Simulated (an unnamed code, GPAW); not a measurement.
# Dielectric function and optical constants of ZnH2S2 (model structure), part 3 of 3

Wanted: where ZnH2S2 (model structure) starts to absorb, how strongly, and its refractive index. The structure is a model built here, which may or may not match a known phase. It was built so: All Mg replaced by Zn and O replaced by S in the C2/m structure of MgH2O2. The cell is first relaxed with the unnamed code.

GPAW 26.7.0; DFT, revPBE, plane-wave PAW (GPAW data sets), scalar-relativistic, RPA, optical limit.

So far. Step 3 (Ground state): There is a gap, 2.15 eV on this mesh (points off the mesh can give less), so no carriers' term is needed.

## (5) Dielectric function, RPA (continued)

The reflectivity at normal incidence has structure finer than the step of the table below, so its rows give means over 1 eV, whole bins alone (the curve runs from 0 to 23.4 eV). Peaks (eV: height): E ∥ x 4.4: 22.5, 5.4: 36.3, 5.7: 35.4, 6.1: 20.8, 6.7: 21.4, 7.4: 30.2, 11.0: 20.5; E ∥ y 4.3: 22.8, 5.1: 34.9, 5.5: 35.6, 6.0: 22.4, 6.6: 27.8, 7.5: 26.1, 10.4: 22.7; E ∥ z 6.6: 10.2, 7.2: 10.8, 8.4: 12.8, 13.3: 21.2, 13.8: 19.8, 15.7: 23.8, 16.9: 18.1.

Sum at mesh points, not converged in k. Reflectivity at normal incidence against photon energy; means over each step:

```tsv
photon energy (eV)	E ∥ x (%)	E ∥ y (%)	E ∥ z (%)
1	10.4	10.7	4.45
2	12.0	12.3	4.68
3	15.2	15.5	5.20
4	17.9	19.1	6.16
5	24.2	25.6	7.17
6	20.1	19.6	7.98
7	20.0	20.3	9.31
8	19.8	17.7	10.4
9	15.6	17.5	10.3
10	13.8	16.7	9.38
11	15.8	18.3	11.0
12	10.2	9.83	13.8
13	9.88	11.0	17.7
14	14.5	14.0	18.6
15	9.99	11.8	17.9
16	6.32	7.65	20.9
17	4.76	4.46	14.7
18	4.56	4.41	8.73
19	3.73	3.76	7.39
20	2.99	3.55	7.00
21	2.94	2.86	5.75
22	2.12	2.24	5.25
```

The Im ε, E ∥ x has structure finer than the step of the table below, so its rows give means over 0.5 eV, whole bins alone (the curve runs from 0 to 23.4 eV). Peaks (eV: height): without local fields 4.38: 4.53, 5.27: 11.5, 6.66: 6.55, 7.32: 6.04; with local fields 3.26: 2.15, 4.38: 4.24, 5.32: 9.15, 7.38: 4.72.

Sum at mesh points, not converged in k; values under the direct gap are tails of Lorentzian lines. Table of Im ε, E ∥ x by photon energy; means over each step:

```tsv
photon energy (eV)	without local fields	with local fields
0.5	0.00524	0.00484
1.0	0.0114	0.0106
1.5	0.0203	0.0191
2.0	0.0376	0.0362
2.5	0.186	0.188
3.0	1.29	1.35
3.5	1.31	1.40
4.0	1.95	2.12
4.5	3.51	3.40
5.0	4.98	4.00
5.5	7.47	6.32
6.0	3.09	2.64
6.5	4.31	2.88
7.0	4.43	3.27
7.5	4.09	3.41
8.0	2.99	2.34
8.5	2.42	1.92
9.0	2.83	2.19
9.5	2.19	1.69
10.0	2.30	1.70
10.5	2.06	1.60
11.0	1.70	1.53
11.5	1.39	1.12
12.0	1.32	1.01
12.5	1.42	1.07
13.0	1.43	1.10
13.5	1.21	1.19
14.0	0.928	0.970
14.5	0.601	0.697
15.0	0.655	0.611
15.5	0.569	0.561
16.0	0.567	0.464
16.5	0.540	0.483
17.0	0.429	0.535
17.5	0.402	0.487
18.0	0.337	0.463
18.5	0.308	0.417
19.0	0.286	0.409
19.5	0.257	0.370
20.0	0.238	0.367
20.5	0.193	0.376
21.0	0.173	0.329
21.5	0.165	0.288
22.0	0.152	0.293
22.5	0.147	0.287
23.0	0.137	0.275
```

The loss function −Im 1/ε at q → 0 has structure finer than the step of the table below, so its rows give means over 0.5 eV, whole bins alone (the curve runs from 0 to 23.4 eV). Peaks (eV: height): E ∥ x 5.82: 0.427, 8.52: 0.591, 11.48: 0.940, 14.59: 1.70, 15.73: 1.54, 17.17: 1.17; E ∥ y 11.48: 1.15, 11.94: 1.06, 12.92: 1.04, 14.77: 1.59, 15.44: 1.58; E ∥ z 17.07: 1.83, 19.94: 1.46.

Sum at mesh points, not converged in k; values under the direct gap are tails of Lorentzian lines. The loss function −Im 1/ε at q → 0 by energy loss; means over each step:

```tsv
energy loss (eV)	E ∥ x	E ∥ y	E ∥ z
0.5	3.5e-4	3.4e-4	1.5e-4
1.0	7.3e-4	7.3e-4	3.0e-4
1.5	0.00122	0.00121	4.7e-4
2.0	0.00202	0.00201	6.8e-4
2.5	0.00724	0.00788	9.8e-4
3.0	0.0484	0.0484	0.00191
3.5	0.0541	0.0406	0.00611
4.0	0.0730	0.0769	0.0132
4.5	0.103	0.103	0.0325
5.0	0.0850	0.0824	0.0376
5.5	0.162	0.216	0.0694
6.0	0.337	0.270	0.0532
6.5	0.233	0.221	0.104
7.0	0.262	0.322	0.101
7.5	0.301	0.329	0.149
8.0	0.420	0.370	0.129
8.5	0.490	0.424	0.199
9.0	0.432	0.417	0.240
9.5	0.577	0.543	0.260
10.0	0.547	0.483	0.214
10.5	0.595	0.611	0.246
11.0	0.666	0.676	0.284
11.5	0.866	0.988	0.279
12.0	0.865	0.898	0.273
12.5	0.798	0.714	0.336
13.0	0.749	0.922	0.361
13.5	0.811	0.822	0.453
14.0	1.01	0.920	0.544
14.5	1.42	1.32	0.635
15.0	1.28	1.46	0.670
15.5	1.39	1.44	0.734
16.0	1.18	1.45	1.08
16.5	1.02	1.07	1.29
17.0	1.00	0.983	1.62
17.5	0.982	1.01	1.46
18.0	1.03	0.984	1.37
18.5	0.955	1.02	1.26
19.0	0.890	0.837	1.27
19.5	0.861	0.937	1.34
20.0	0.774	0.895	1.37
20.5	0.821	0.794	1.24
21.0	0.789	0.760	1.23
21.5	0.672	0.672	1.20
22.0	0.614	0.637	1.15
22.5	0.608	0.623	1.00
23.0	0.560	0.557	0.850
```

At chosen wavelengths:

```tsv
wavelength (nm)	n x	k x	R (%) x	1/α x	n y	k y	R (%) y	1/α y
1550	1.94	0.002	10.2	59 µm	1.96	0.002	10.5	58 µm
1064	1.96	0.003	10.5	26 µm	1.98	0.003	10.8	25 µm
633	2.04	0.008	11.7	6.2 µm	2.06	0.008	12.0	6.1 µm
450	2.31	0.189	15.9	189 nm	2.37	0.267	17.1	134 nm
365	2.09	0.176	12.8	166 nm	2.34	0.180	16.4	161 nm
248	2.46	0.719	21.2	27 nm	2.80	0.929	26.8	21 nm
193	1.58	0.759	12.6	20 nm	1.93	1.067	20.6	14 nm
```

Below the direct gap, k and the depth come from the tails of the Lorentzian lines, not from transitions.

Rows near the edge hang on the gap, which this functional as a rule makes too small, and phonon-assisted absorption is left out.

## (6) Summary of results

```
electronic dielectric constant ε∞, mean over x, y and z (by symmetry where fewer were run) (RPA) : 3.27
centre of weight of the strongest loss peak in the window, first axis                            : 15.8 eV
```

At this level (revPBE, RPA) ZnH2S2 has a mean ε∞ = 3.27 and n = 1.94 at 1550 nm (E ∥ x). The cell grew by 66.4 % in volume. On the mesh the gap is 2.15 eV and the least direct gap 2.49 eV, so on this mesh the band edges lie at different points. Local fields change the static value along x from 4.09 to 3.70 (-10 %). The static values by axis are 3.70 (x), 3.77 (y), 2.34 (z). Excitons and phonon-assisted transitions are missing; revPBE gaps are as a rule too small, which pulls the onset down and ε∞ up. The curves end at 23 eV, about where the summed bands run out. The cell grew by 66 % in the relaxation, which can come from the guessed start or, where layers or molecules are weakly bound, from the missing dispersion term; a larger cell lowers ε. In this version of GPAW the matrix elements of the optical limit are incomplete, which can lower ε − 1 by up to a tenth where first-row anions or d states rule, and shift it by more in d metals. The sum runs over mesh points 0.23 Å⁻¹ apart with no interpolation, so peaks are partly noise of the mesh and static values carry its error. Besides steps told in other documents, this task had 1 step that the program refused or didn't finish; those not told in a step above aren't shown.

Measured cost of this study's runs, whether or not they are used above (revPBE, ZnH2S2, 5 atoms), all on 1 thread of Intel Xeon Platinum 8259CL at 2.50GHz (Skylake/Cascade Lake), shared host:

| program | run | k-mesh | cutoff | local-field cutoff | wall time |
| --- | --- | --- | --- | --- | --- |
| unnamed code | cell relaxation | 7×7×4 | 420 eV | – | 4.3 min |

Each time is that of one step. Some steps read the files of earlier runs, which need not all be listed here.

[Machine, clock and banner lines and Python warnings are left out of the logs.]

[Logs are printed without paths, hosts, clocks, repeated set-up lines and the standing remarks that a program may print on its own settings, such as how far it seeks lower states.]

[Hosts, paths, dates, database ids (printed as entryN), source tags and the programs' standing remarks are cut or masked in the printed files.]
